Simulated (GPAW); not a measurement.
NbPS (Immm), P K edge of atom 5, with 1 P at 2.22 Å, 1 P at 2.50 Å and 4 Nb at 2.58 Å (6-fold, site symmetry m2m). Method: GPAW, LDA, excited-electron core hole (neutral cell), 24-atom cell with 6.6 Å between holes, 4×3×3 k points, dipole transitions, Gaussian full width 0.9 eV up to 4 eV, rising linearly to 3.5 eV at 25 eV.

```xyz
6
Lattice="-1.7190 2.3625 5.9400 1.7190 -2.3625 5.9400 1.7190 2.3625 -5.9400" Properties=species:S:1:pos:R:3 pbc="T T T"
Nb    0.0000    2.3625    1.4636
Nb    1.7190    0.0000    4.4764
S     0.0000    0.0000    2.5186
S     0.0000    0.0000    9.3614
P     0.0000    1.2521    5.9400
P     1.7190    1.1104    0.0000
```

Energy from the lowest empty level; a common scale on which the isotropic spectrum has a mean of 1 over the first 20 eV.

```
E (eV)  curve 1  curve 2  curve 3
 -2.00     0.00     0.00     0.00
 -1.25     0.00     0.00     0.00
 -0.50     0.22     0.09     0.07
  0.25     1.08     0.77     0.50
  1.00     1.21     1.02     0.71
  1.75     1.83     2.01     1.43
  2.50     1.93     1.80     1.99
  3.25     1.93     1.61     1.70
  4.00     2.62     1.29     1.79
  4.75     1.37     0.81     0.98
  5.50     1.27     0.34     0.58
  6.25     1.64     0.32     0.60
  7.00     1.75     0.54     0.66
  7.75     1.36     0.84     0.66
  8.50     0.85     0.96     0.84
  9.25     0.60     1.09     1.19
 10.00     0.51     1.24     1.22
 10.75     0.51     1.20     1.09
 11.50     0.49     1.07     1.02
 12.25     0.44     0.95     0.95
 13.00     0.46     0.86     0.86
 13.75     0.56     0.78     0.77
 14.50     0.67     0.71     0.74
 15.25     0.77     0.67     0.77
 16.00     0.86     0.65     0.77
 16.75     0.96     0.65     0.73
 17.50     1.07     0.69     0.69
 18.25     1.13     0.76     0.70
 19.00     1.12     0.83     0.73
 19.75     1.03     0.85     0.74
 20.50     0.91     0.84     0.73
 21.25     0.82     0.81     0.73
 22.00     0.77     0.78     0.74
 22.75     0.74     0.76     0.74
 23.50     0.73     0.75     0.73
 24.25     0.71     0.75     0.74
 25.00     0.68     0.75     0.78
 25.75     0.66     0.76     0.84
 26.50     0.65     0.78     0.89
 27.25     0.67     0.81     0.92
 28.00     0.69     0.84     0.92
 28.75     0.70     0.88     0.88
 29.50     0.69     0.89     0.82
 30.25     0.65     0.87     0.77
 31.00     0.61     0.83     0.72
```

The curves are for the electric vector along different Cartesian axes of the cell as given, averaged over the symmetry-equivalent atoms. Which is which?

Curve 1: along y, main maxima 2.7 eV (1.96), 3.9 eV (2.62) and 6.8 eV (1.77). Curve 2: along z, main maxima 1.8 eV (2.02), 2.7 eV (1.83) and 10.2 eV (1.25). Curve 3: along x, main maxima 2.6 eV (2.00), 3.9 eV (1.82) and 9.7 eV (1.25). A K edge sees empty p states on the absorber. Each direction probes the empty orbitals that point along it. The unit cell's mesh shows no gap over 0.35 eV. That is right for a metallic compound; for a small-gap or correlated insulator it would be the fault of the functional or of the assumed magnetic order, and the hole would be screened too well. The mesh is coarse (0.33 Å⁻¹ between points), so small maxima may be mesh ripples.

Measured cost of the runs behind these results (GPAW, LDA, NbPS, cutoff 430 eV), all on 4 MPI ranks of Arm Neoverse V2, shared host:

| run | atoms | k-mesh | spectrum's k-mesh | empty bands | core hole | wall time |
| --- | --- | --- | --- | --- | --- | --- |
| SCF | 6 | 9×9×9 | – | – | – | 63 s |
| core-level spectrum | 24 | 3×3×2 | 4×3×3 | 272 | XCH | 14 min |

[Banner, clock and machine lines of the logs are left out without a mark of their own.]

[Logs are printed without paths, hosts, clocks, repeated set-up lines and the standing remarks that a program may print on its own settings, such as how far it seeks lower states.]

[Hosts, paths, dates, database ids (printed as entryN), source tags and the programs' standing remarks are cut or masked in the printed files.]

[Lists of maxima count a maximum above −3 eV only where it reaches 4 % of the highest in the window and stands out from its surroundings by 2 % of it (1.5 % where it reaches 55 %); shoulders and weaker maxima are passed over, and of the rest the first, up to two pre-edge ones and the few strongest are named.]
